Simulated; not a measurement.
# Charge state −1 of W_Ga in GaN (F-43m)

Aim: the structure, spin and electronic states of W_Ga in GaN (F-43m) with charge −1. The model is a cell of 54 host atoms with 1 Ga taken out and 1 W put in.

Method: plane-wave PAW DFT, r2SCAN; relaxation and single points of a defect supercell at fixed charge in a uniform background.

## 1. Set-up

The cell holds 54 atoms: 26 Ga, 27 N and 1 W. Its edges and angles: a = 9.542 Å, b = 9.542 Å, c = 9.542 Å, α = 60.0°, β = 60.0°, γ = 60.0°. It derives from GaN (space group F-43m). Nearest the centre at fractional (0.333, 0.667, 0.667): W35 at 0.00 Å, N30 at 1.95 Å, N18 at 1.95 Å, N34 at 1.95 Å, N36 at 1.95 Å, Ga33 at 3.18 Å, Ga17 at 3.18 Å, Ga29 at 3.18 Å. The cell carries charge −1.

Coordinates:

```xyz
54
Lattice="0.0000 6.7473 6.7473 6.7473 0.0000 6.7473 6.7473 6.7473 0.0000" Properties=species:S:1:pos:R:3 pbc="T T T"
Ga    0.0000    0.0000    0.0000
N     1.1245    1.1245    1.1245
Ga    2.2491    2.2491    0.0000
N     3.3736    3.3736    1.1245
Ga    4.4982    4.4982    0.0000
N     5.6227    5.6227    1.1245
Ga    2.2491    0.0000    2.2491
N     3.3736    1.1245    3.3736
Ga    4.4982    2.2491    2.2491
N     5.6227    3.3736    3.3736
Ga    6.7473    4.4982    2.2491
N     7.8718    5.6227    3.3736
Ga    4.4982    0.0000    4.4982
N     5.6227    1.1245    5.6227
Ga    6.7473    2.2491    4.4982
N     7.8718    3.3736    5.6227
Ga    8.9964    4.4982    4.4982
N    10.1209    5.6227    5.6227
Ga    0.0000    2.2491    2.2491
N     1.1245    3.3736    3.3736
Ga    2.2491    4.4982    2.2491
N     3.3736    5.6227    3.3736
Ga    4.4982    6.7473    2.2491
N     5.6227    7.8718    3.3736
Ga    2.2491    2.2491    4.4982
N     3.3736    3.3736    5.6227
Ga    4.4982    4.4982    4.4982
N     5.6227    5.6227    5.6227
Ga    6.7473    6.7473    4.4982
N     7.8718    7.8718    5.6227
Ga    4.4982    2.2491    6.7473
N     5.6227    3.3736    7.8718
Ga    6.7473    4.4982    6.7473
N     7.8718    5.6227    7.8718
W     8.9964    6.7473    6.7473
N    10.1209    7.8718    7.8718
Ga    0.0000    4.4982    4.4982
N     1.1245    5.6227    5.6227
Ga    2.2491    6.7473    4.4982
N     3.3736    7.8718    5.6227
Ga    4.4982    8.9964    4.4982
N     5.6227   10.1209    5.6227
Ga    2.2491    4.4982    6.7473
N     3.3736    5.6227    7.8718
Ga    4.4982    6.7473    6.7473
N     5.6227    7.8718    7.8718
Ga    6.7473    8.9964    6.7473
N     7.8718   10.1209    7.8718
Ga    4.4982    4.4982    8.9964
N     5.6227    5.6227   10.1209
Ga    6.7473    6.7473    8.9964
N     7.8718    7.8718   10.1209
Ga    8.9964    8.9964    8.9964
N    10.1209   10.1209   10.1209
```

Screening for the image-charge correction: ε∞ = 6.00, ε0 = 10.56, computed on the host (DFPT, PBEsol, on the r2SCAN cell), and a cell off the functional's own equilibrium shifts the ionic part.

The cell's shortest repeat is 9.5 Å.

## 2. Relaxation, r2SCAN

Each atom starts 0.05 Å or so off its site in a random direction: a symmetric start keeps its symmetry, and would miss off-centre moves and Jahn–Teller distortions. Forces are taken on a 2×2×2 shifted mesh. The cell holds 1 electron more than the neutral one, with a uniform background that keeps it neutral on the whole.

qm1.relax/input.yaml reads:

```yaml
crystal:
  lattice:
    - [0.0, 6.74729083, 6.74729083]
    - [6.74729083, 0.0, 6.74729083]
    - [6.74729083, 6.74729083, 0.0]
  atoms:
    - { symbol: Ga, position: [0.0, 0.0, 0.0] }
    - { symbol: "N", position: [0.08333333, 0.08333333, 0.08333333] }
    - { symbol: Ga, position: [0.0, 0.0, 0.33333333] }
    - { symbol: "N", position: [0.08333333, 0.08333333, 0.41666667] }
    - { symbol: Ga, position: [0.0, 0.0, 0.66666667] }
    - { symbol: "N", position: [0.08333333, 0.08333333, 0.75] }
    - { symbol: Ga, position: [0.0, 0.33333333, 0.0] }
    - { symbol: "N", position: [0.08333333, 0.41666667, 0.08333333] }
    - { symbol: Ga, position: [0.0, 0.33333333, 0.33333333] }
    - { symbol: "N", position: [0.08333333, 0.41666667, 0.41666667] }
    - { symbol: Ga, position: [0.0, 0.33333333, 0.66666667] }
    - { symbol: "N", position: [0.08333333, 0.41666667, 0.75] }
    - { symbol: Ga, position: [0.0, 0.66666667, 0.0] }
    - { symbol: "N", position: [0.08333333, 0.75, 0.08333333] }
    - { symbol: Ga, position: [0.0, 0.66666667, 0.33333333] }
    - { symbol: "N", position: [0.08333333, 0.75, 0.41666667] }
    - { symbol: Ga, position: [0.0, 0.66666667, 0.66666667] }
    - { symbol: "N", position: [0.08333333, 0.75, 0.75] }
    - { symbol: Ga, position: [0.33333333, 0.0, 0.0] }
    - { symbol: "N", position: [0.41666667, 0.08333333, 0.08333333] }
    - { symbol: Ga, position: [0.33333333, 0.0, 0.33333333] }
    - { symbol: "N", position: [0.41666667, 0.08333333, 0.41666667] }
    - { symbol: Ga, position: [0.33333333, 0.0, 0.66666667] }
    - { symbol: "N", position: [0.41666667, 0.08333333, 0.75] }
    - { symbol: Ga, position: [0.33333333, 0.33333333, 0.0] }
    - { symbol: "N", position: [0.41666667, 0.41666667, 0.08333333] }
    - { symbol: Ga, position: [0.33333333, 0.33333333, 0.33333333] }
    - { symbol: "N", position: [0.41666667, 0.41666667, 0.41666667] }
    - { symbol: Ga, position: [0.33333333, 0.33333333, 0.66666667] }
    - { symbol: "N", position: [0.41666667, 0.41666667, 0.75] }
    - { symbol: Ga, position: [0.33333333, 0.66666667, 0.0] }
    - { symbol: "N", position: [0.41666667, 0.75, 0.08333333] }
    - { symbol: Ga, position: [0.33333333, 0.66666667, 0.33333333] }
    - { symbol: "N", position: [0.41666667, 0.75, 0.41666667] }
    - { symbol: W, position: [0.33333333, 0.66666667, 0.66666667] }
    - { symbol: "N", position: [0.41666667, 0.75, 0.75] }
    - { symbol: Ga, position: [0.66666667, 0.0, 0.0] }
    - { symbol: "N", position: [0.75, 0.08333333, 0.08333333] }
    - { symbol: Ga, position: [0.66666667, 0.0, 0.33333333] }
    - { symbol: "N", position: [0.75, 0.08333333, 0.41666667] }
    - { symbol: Ga, position: [0.66666667, 0.0, 0.66666667] }
    - { symbol: "N", position: [0.75, 0.08333333, 0.75] }
    - { symbol: Ga, position: [0.66666667, 0.33333333, 0.0] }
    - { symbol: "N", position: [0.75, 0.41666667, 0.08333333] }
    - { symbol: Ga, position: [0.66666667, 0.33333333, 0.33333333] }
    - { symbol: "N", position: [0.75, 0.41666667, 0.41666667] }
    - { symbol: Ga, position: [0.66666667, 0.33333333, 0.66666667] }
    - { symbol: "N", position: [0.75, 0.41666667, 0.75] }
    - { symbol: Ga, position: [0.66666667, 0.66666667, 0.0] }
    - { symbol: "N", position: [0.75, 0.75, 0.08333333] }
    - { symbol: Ga, position: [0.66666667, 0.66666667, 0.33333333] }
    - { symbol: "N", position: [0.75, 0.75, 0.41666667] }
    - { symbol: Ga, position: [0.66666667, 0.66666667, 0.66666667] }
    - { symbol: "N", position: [0.75, 0.75, 0.75] }
  host:
    repeats: [3, 3, 3]
    atoms:
      - { symbol: Ga, position: [0.0, 0.0, 0.0] }
      - { symbol: "N", position: [0.25, 0.25, 0.25] }
total_charge: -1
basis:
  ecutwfc: 500
  xc_grid: 2
hamiltonian:
  xc: r2scan
  pseudopotentials: { kind: paw, paw: { folder: soft_1 } }
kpoints:
  mp_grid: { grid: [2, 2, 2], shift: [0.5, 0.5, 0.5] }
scf:
  occupations: { method: fixed }
  max_iter: 100
output:
  forces: true
  charged_corrections:
    epsilon: 6.0
    static_epsilon: 10.56
    defect_position: [0.333333, 0.666667, 0.666667]
relax:
  f_tol: 0.02
  max_steps: 80
  random_displacement: { amplitude: 0.05, seed: 3648 }
checkpoint:
  write: "../qm1.relax.run"
  compress: false
  write_wavefunctions: true
  write_every: 100000
```

On the command line:

```
$ dft run input.yaml --threads 4 --pin off --max-ram 15073MiB --backend cpu --events-out ev --progress --plain --runs-dir out
```

Numbers of over 12 decimals in the logs are rounded to 6 here.

Log:

```text
[... repeated set-up lines and file paths are left out, and long positions are rounded to six places ...]
Engine: dft, aarch64-unknown-linux-gnu
Pseudopotentials: kind: paw
Pseudopotential: Ga, paw, valence charge 13, recommended cutoff 500 eV (meta_gga), soft_1/Ga.paw
Pseudopotential: N, paw, valence charge 5, recommended cutoff 500 eV (meta_gga), soft_1/N.paw
Pseudopotential: W, paw, valence charge 14, recommended cutoff 500 eV (meta_gga), soft_1/W.paw
Functional definition: r2SCAN
  parameter k0 = 0.174
  parameter k1 = 0.065
  parameter a1 = 4.9479
  exchange = r2scan_x(k0 = k0, k1 = k1, a1 = a1)
  correlation = r2scan_c
Crystal: 54 atoms, lattice volume = 614.353 Å³
Basis set: ecut = 500 eV, 15593 PW (Γ), exchange–correlation on 144×144×144 points (8 copies of the dense FFT grid, shifted against one another)
Bands: 298, of which v1, the nominal top of the filled ones, is band 244 counted from 1 (243 counted from 0)
Symmetry: 1 space group operations
k-points: 4 of 8 (time reversal used)
Non-local potential: Ga, projectors of the file, l = 0: 2, l = 1: 2, l = 2: 3, l = 3: 1
Non-local potential: N, projectors of the file, l = 0: 2, l = 1: 2, l = 2: 1
Non-local potential: W, projectors of the file, l = 0: 3, l = 1: 2, l = 2: 2, l = 3: 1
PAW form: soft (Blöchl's): semilocal exchange-correlation on the pseudo side does not see the compensation charge
PAW frozen core: Ga, regenerated for the run's functional (the file was generated under x = pbe(κ = 0.804, μ = 0.219515), c = pbe(β = 0.066725))
PAW frozen core: N, regenerated for the run's functional (the file was generated under x = pbe(κ = 0.804, μ = 0.219515), c = pbe(β = 0.066725))
PAW frozen core: W, regenerated for the run's functional (the file was generated under x = pbe(κ = 0.804, μ = 0.219515), c = pbe(β = 0.066725))
PAW one-centre angular grid: Ga, 590 points (default); XC on 160 Gauss nodes
PAW one-centre angular grid: N, 302 points (default); XC on 160 Gauss nodes
PAW one-centre angular grid: W, 590 points (default); XC on 160 Gauss nodes
Initial density: superposition of atomic densities (chi_scale 0.1, normalization cell, long waves kept (reshape's long-wave potential 0.17 eV rms))
Initial wavefunctions: pseudopotential atomic-orbital guess
Functional: x = r2scan, c = r2scan; τ floored in thin density (d = 2e-4 eV/Å³)
SCF iter   1: F=—  HF=-119365.777594 eV  |F-HF|=—  |Δ(HF+E_count)|=         —  Δρ=1.18e-1  dr2=1.06e2  dr2_τ=9.47e0  ethr=3.10e-3  ⟨swp⟩=4.2  Hψ=3167  notcnv=0  defer=207
preconditioner: auto → Resta (q_TF=auto, 2.626 Å⁻¹)  ε∞=4.5  [insulator: Δε(μ)=0.018 eV  Ē_g=17.508 eV  n_scr=168 (ndim 8)  ℏωp=32.8 eV  f_vac=0.000  ε∞_Penn≈4.5]
SCF iter   2: F=—  HF=-119352.563802 eV  |F-HF|=—  |Δ(HF+E_count)|=    1.32e1  Δρ=6.41e-2  dr2=3.15e1  dr2_τ=5.80e0  ethr=3.10e-3  ⟨swp⟩=3.0  Hψ=2317  notcnv=0  defer=203
SCF iter   3: F=—  HF=-119350.507910 eV  |F-HF|=—  |Δ(HF+E_count)|=    2.06e0  Δρ=3.41e-2  dr2=8.24e0  dr2_τ=1.20e0  ethr=3.10e-3  ⟨swp⟩=3.0  Hψ=2314  notcnv=0  defer=207
SCF iter   4: F=—  HF=-119350.800508 eV  |F-HF|=—  |Δ(HF+E_count)|=   2.93e-1  Δρ=1.88e-2  dr2=3.10e0  dr2_τ=2.78e-1  ethr=1.69e-3  ⟨swp⟩=2.2  Hψ=1369  notcnv=0  defer=204
SCF iter   5: F=—  HF=-119350.540954 eV  |F-HF|=—  |Δ(HF+E_count)|=   2.60e-1  Δρ=9.71e-3  dr2=5.29e-1  dr2_τ=2.73e-2  ethr=6.36e-4  ⟨swp⟩=2.0  Hψ=1319  notcnv=0  defer=208
SCF iter   6: F=—  HF=-119350.551490 eV  |F-HF|=—  |Δ(HF+E_count)|=   1.05e-2  Δρ=6.01e-3  dr2=5.04e-1  dr2_τ=3.08e-2  ethr=1.08e-4  ⟨swp⟩=3.0  Hψ=1987  notcnv=0  defer=208
SCF iter   7: F=—  HF=-119350.549392 eV  |F-HF|=—  |Δ(HF+E_count)|=   2.10e-3  Δρ=3.50e-3  dr2=8.25e-2  dr2_τ=1.03e-2  ethr=1.03e-4  ⟨swp⟩=2.2  Hψ=1163  notcnv=0  defer=208
SCF iter   8: F=—  HF=-119350.549508 eV  |F-HF|=—  |Δ(HF+E_count)|=   1.16e-4  Δρ=2.47e-3  dr2=2.53e-2  dr2_τ=6.51e-4  ethr=1.69e-5  ⟨swp⟩=2.0  Hψ=1166  notcnv=0  defer=208
SCF iter   9: F=—  HF=-119350.550221 eV  |F-HF|=—  |Δ(HF+E_count)|=   7.14e-4  Δρ=2.02e-3  dr2=4.29e-2  dr2_τ=1.94e-3  ethr=5.19e-6  ⟨swp⟩=2.2  Hψ=1017  notcnv=0  defer=208
SCF iter  10: F=—  HF=-119350.548596 eV  |F-HF|=—  |Δ(HF+E_count)|=   1.62e-3  Δρ=1.23e-3  dr2=1.50e-2  dr2_τ=2.33e-4  ethr=5.19e-6  ⟨swp⟩=2.0  Hψ=1015  notcnv=0  defer=208
SCF iter  11: F=—  HF=-119350.547821 eV  |F-HF|=—  |Δ(HF+E_count)|=   7.76e-4  Δρ=7.83e-4  dr2=3.20e-3  dr2_τ=1.81e-4  ethr=3.07e-6  ⟨swp⟩=2.0  Hψ=1009  notcnv=0  defer=199
SCF iter  12: F=—  HF=-119350.547614 eV  |F-HF|=—  |Δ(HF+E_count)|=   2.07e-4  Δρ=4.22e-4  dr2=1.81e-3  dr2_τ=7.96e-5  ethr=6.56e-7  ⟨swp⟩=1.5  Hψ=1145  notcnv=0  defer=192
SCF iter  13: F=—  HF=-119350.547522 eV  |F-HF|=—  |Δ(HF+E_count)|=   9.17e-5  Δρ=7.07e-5  dr2=3.27e-5  dr2_τ=2.02e-6  ethr=3.70e-7  ⟨swp⟩=2.0  Hψ=1976  notcnv=0  defer=194
SCF iter  14: F=-119350.547520 eV  HF=-119350.547522 eV  |F-HF|=1.21e-6  |Δ(HF+E_count)|=   2.68e-7  Δρ=3.89e-5  dr2=6.27e-6  dr2_τ=5.89e-7  ethr=2.05e-9  ⟨swp⟩=4.0  Hψ=3892  notcnv=0
SCF 1 converged in 14 iterations: F = -119350.547520 eV  dr2 = 6.27e-6
  greatest PAW one-centre occupation: 1.000 electrons in one spin orbital (limit 2), on the W atom at site 34 (counted from 0), in its partial waves of l = 0
relax step   1: F+E_penalty+E_count = -119350.54752043 eV  Δ(F+E_penalty+E_count) = +0.000e0 eV  max|allowed force component| = 1.503e0 eV/Å  Δτ_max = 0.0000 Å  (14 SCF iters, dr2 threshold 1.00e-5 eV, accepted)
[... the SCF cycles and remarks between the steps are left out from here to the last step ...]
relax step   2: F+E_penalty+E_count = -119351.52926296 eV  Δ(F+E_penalty+E_count) = -9.817e-1 eV  max|allowed force component| = 8.663e-1 eV/Å  Δτ_max = 0.0692 Å  (9 SCF iters, dr2 threshold 1.00e-4 eV, accepted)
relax step   3: F+E_penalty+E_count = -119351.95866326 eV  Δ(F+E_penalty+E_count) = -4.294e-1 eV  max|allowed force component| = 1.010e0 eV/Å  Δτ_max = 0.2000 Å  (7 SCF iters, dr2 threshold 4.69e-5 eV, accepted)
relax step   4: F+E_penalty+E_count = -119352.09180097 eV  Δ(F+E_penalty+E_count) = -1.331e-1 eV  max|allowed force component| = 7.563e-1 eV/Å  Δτ_max = 0.1139 Å  (7 SCF iters, dr2 threshold 1.00e-4 eV, accepted)
relax step   5: F+E_penalty+E_count = -119352.09991672 eV  Δ(F+E_penalty+E_count) = -8.116e-3 eV  max|allowed force component| = 2.548e0 eV/Å  Δτ_max = 0.1940 Å  (7 SCF iters, dr2 threshold 1.00e-4 eV, accepted)
relax step   6: F+E_penalty+E_count = -119352.25225782 eV  Δ(F+E_penalty+E_count) = -1.523e-1 eV  max|allowed force component| = 8.056e-1 eV/Å  Δτ_max = 0.1284 Å  (7 SCF iters, dr2 threshold 1.00e-4 eV, accepted)
relax step   7: F+E_penalty+E_count = -119352.23582606 eV  Δ(F+E_penalty+E_count) = +1.643e-2 eV  max|allowed force component| = 1.651e0 eV/Å  Δτ_max = 0.1797 Å  (7 SCF iters, dr2 threshold 6.49e-5 eV, rejected (line search))
relax step   8: F+E_penalty+E_count = -119352.35284392 eV  Δ(F+E_penalty+E_count) = -1.006e-1 eV  max|allowed force component| = 1.870e-1 eV/Å  Δτ_max = 0.0879 Å  (9 SCF iters, accepted)
relax step   9: F+E_penalty+E_count = -119352.36862849 eV  Δ(F+E_penalty+E_count) = -1.578e-2 eV  max|allowed force component| = 2.026e-1 eV/Å  Δτ_max = 0.0358 Å  (7 SCF iters, dr2 threshold 2.19e-6 eV, accepted)
relax step  10: F+E_penalty+E_count = -119352.38068831 eV  Δ(F+E_penalty+E_count) = -1.206e-2 eV  max|allowed force component| = 1.697e-1 eV/Å  Δτ_max = 0.0388 Å  (7 SCF iters, dr2 threshold 2.56e-6 eV, accepted)
relax step  11: F+E_penalty+E_count = -119352.38845438 eV  Δ(F+E_penalty+E_count) = -7.766e-3 eV  max|allowed force component| = 8.584e-2 eV/Å  Δτ_max = 0.0596 Å  (6 SCF iters, dr2 threshold 2.02e-5 eV, accepted)
relax step  12: F+E_penalty+E_count = -119352.38933062 eV  Δ(F+E_penalty+E_count) = -8.762e-4 eV  max|allowed force component| = 6.571e-2 eV/Å  Δτ_max = 0.0363 Å  (7 SCF iters, dr2 threshold 1.88e-6 eV, accepted)
relax step  13: F+E_penalty+E_count = -119352.39144943 eV  Δ(F+E_penalty+E_count) = -2.119e-3 eV  max|allowed force component| = 1.822e-2 eV/Å  Δτ_max = 0.0069 Å  (6 SCF iters, dr2 threshold 1.10e-6 eV, accepted)
iter 1 solved again at ethr=6.83e-11 eV; its pass at ethr=3.10e-3 eV (dr2=3.33e-7 eV) is discarded
SCF iter   1: F=—  HF=-119352.391450 eV  |F-HF|=—  |Δ(HF+E_count)|=         —  Δρ=5.70e-6  dr2=3.33e-7  dr2_τ=5.75e-8  ethr=6.83e-11  ⟨swp⟩=1.0  Hψ=3028  notcnv=0  defer=194
SCF iter   2: F=-119352.391450 eV  HF=-119352.391450 eV  |F-HF|=1.76e-9  |Δ(HF+E_count)|=   3.67e-9  Δρ=2.71e-6  dr2=6.28e-8  dr2_τ=1.60e-8  ethr=2.05e-11  ⟨swp⟩=3.0  Hψ=4158  notcnv=0
SCF 14 converged in 2 iterations: F = -119352.391450 eV  dr2 = 6.28e-8
relax step  14: F+E_penalty+E_count = -119352.39144962 eV  Δ(F+E_penalty+E_count) = -1.865e-7 eV  max|allowed force component| = 1.826e-2 eV/Å  Δτ_max = 0.0000 Å  (2 SCF iters, accepted)
NSCF: frozen V_eff on 4 k-points
the band table was solved once a step of the walk had ended and its energy, with any forces and stress, was formed, with the checks that follow a solve (4541 applications of the Hamiltonian). They found nothing against the state; [...]
iter 1 solved again at ethr=1.29e-11 eV; its pass at ethr=3.10e-3 eV (dr2=6.28e-8 eV) is discarded
SCF iter   1: F=—  HF=-119352.391450 eV  |F-HF|=—  |Δ(HF+E_count)|=         —  Δρ=2.71e-6  dr2=6.28e-8  dr2_τ=1.60e-8  ethr=1.29e-11  ⟨swp⟩=1.0  Hψ=3312  notcnv=0
SCF iter   2: F=-119352.391450 eV  HF=-119352.391450 eV  |F-HF|=7.12e-9  |Δ(HF+E_count)|=   1.45e-8  Δρ=1.66e-6  dr2=2.09e-8  dr2_τ=1.68e-9  ethr=1.29e-11  ⟨swp⟩=3.0  Hψ=3160  notcnv=0
SCF 15 converged in 2 iterations: F = -119352.391450 eV  dr2 = 2.09e-8
NSCF: frozen V_eff on 4 k-points
the band table was solved once a step of the walk had ended and its energy, with any forces and stress, was formed, with the checks that follow a solve (3558 applications of the Hamiltonian). They found nothing against the state; [...]
SCF converged after 2 iterations
Free energy (F): -119352.391450 eV
Harris-Foulkes:  -119352.391450 eV  (|F-HF|=7.12e-9)
Internal energy: -119352.391450 eV  (E = F + TS)
E sigma→0 (E₀):  -119352.391450 eV
Fermi energy:    12.502759 eV
--- Per-component energies (eV) ---
  E_band       = -503.361211
  E_kinetic    = 6831.114120
  E_local      = -37627.445160  (includes V_loc(G=0)·N_el)
  E_nonlocal   = -1364.858944
  E_hartree    = 23690.574772
  E_xc         = -3334.006507
  E_vxc        = -3994.453248  (∫ρ·V_xc dr)
  E_paw        = -64415.609819  (= ΣΔE_a)
  E_vpaw       = -11946.483638  (= ΣTr[D̂ρ^β])
  E_aug_tail   = 0.000607  (compensation charges beyond the density's cutoff)
  E_vtau       = 217.615292  (kinetic-family band-sum trace: ∫τ·v_τ [+ j·A + Jᵃ·Aᵃ] dr)
  E_ewald      = -43113.794415
  E_core_change = -18.366102  (= ΣΔE_core)
  E_smearing   = -0.000000  (= −TS)
  E_closure    = 0.000000  (closes the sum)
  E_deformation_potential = -18.380687  (in the stress; not in F)
  Σ components = -119352.391450   (vs F -119352.391450, Δ=0.00e0)
--- Forces (eV/Å), atoms counted from 1 ---
  atom   1  Ga     0.00645956     0.00140187     0.00067030
  atom   2  N     -0.00288139     0.00256300     0.00122598
  [... 14 atoms left out ...]
  atom  17  Ga    -0.00972692     0.00128533     0.00704897
  atom  18  N      0.00848369    -0.00395254    -0.01226362
  [... 6 atoms left out ...]
  atom  25  Ga    -0.01278974     0.00232879    -0.00429577
  [... 3 atoms left out ...]
  atom  29  Ga     0.00376657     0.00044705     0.00631928
  atom  30  N     -0.00365416    -0.00149375    -0.00001840
  [... 2 atoms left out ...]
  atom  33  Ga     0.01737626     0.00522447    -0.00783275
  atom  34  N     -0.01631311    -0.01428213     0.01822365
  atom  35  W      0.01678643     0.01648410    -0.01336634
  atom  36  N     -0.00898873    -0.00474610    -0.00265142
  [... 10 atoms left out ...]
  atom  47  Ga     0.00905490    -0.00703477    -0.00117450
  [... 7 atoms left out ...]
  max |Σ_I F_I| component: 4.69e-3 eV/Å
--- Charged-cell corrections in eV (Makov–Payne, q = -1.000 e, ε = 10.560) ---
  F (periodic)     = -119352.391450  (uncorrected; the corrections below are reported, never added to it)
  E_corr1          = +0.231646  (monopole, q²α_M/2εL)
  F Makov-Payne    = -119352.159804  (F + E_corr1; no measured alignment; for a localised charge, not one spread in a band: unchecked)
  no potential alignment in this run, which stands beside a crystal: run the host's input off dft write-host-input, and read the two finished runs by dft place-levels (neither reads a slab, a wire or a sheet, whose cell leaves a vacuum)
--- Band table (eV) ---
  k-point 0: bands = ["-63.9822", "-28.3680", "-27.6184", "-27.1794", [... 290 left out ...] "18.9878", "19.0844", "19.2043", "19.3211"]
  k-point 1: bands = ["-63.9822", "-28.3680", "-27.6184", "-27.1794", [... 290 left out ...] "18.7401", "18.8848", "19.0703", "19.1868"]
  [... further k-points left out ...]
--- Relaxed structure (14 steps of the walk, 13 accepted, 0 SCFs on fresh bases) ---
  F+E_penalty+E_count = -119352.39144962 eV   max|allowed force component| = 1.826e-2 eV/Å
  atoms:
    - { symbol: Ga, position: [-0.000183, -0.000687, 0.001999] }
    - { symbol: N, position: [0.085741, 0.082187, 0.081824] }
    [... 14 atoms left out ...]
    - { symbol: Ga, position: [-0.006078, 0.664035, 0.659780] }
    - { symbol: N, position: [0.056299, 0.768206, 0.739350] }
    [... 6 atoms left out ...]
    - { symbol: Ga, position: [0.330738, 0.339107, -0.002318] }
    [... 3 atoms left out ...]
    - { symbol: Ga, position: [0.334368, 0.332402, 0.662883] }
    - { symbol: N, position: [0.418577, 0.410395, 0.747308] }
    [... 2 atoms left out ...]
    - { symbol: Ga, position: [0.340141, 0.665419, 0.335143] }
    - { symbol: N, position: [0.429708, 0.745154, 0.412050] }
    - { symbol: W, position: [0.286013, 0.667771, 0.711257] }
    - { symbol: N, position: [0.418736, 0.755684, 0.747498] }
    [... 10 atoms left out ...]
    - { symbol: Ga, position: [0.664837, 0.336170, 0.661833] }
    [... 7 atoms left out ...]
```

The job ended after 13 min (4 threads of Arm Neoverse V2, shared host; peak memory 5.3 GiB; 53 min of CPU time).

[end of part 1 of 2]

[Logs are printed without paths, hosts, clocks, repeated set-up lines and the standing remarks that a program may print on its own settings, such as how far it seeks lower states.]

[Hosts, paths, dates, database ids (printed as entryN), source tags and the programs' standing remarks are cut or masked in the printed files.]

[A defect's name tells the site on which it was built; relaxed atoms can leave that site.]

[For some hosts the program warned that the k-mesh of the response run may be too coarse for force constants and the static dielectric constant; such warnings are not shown here.]
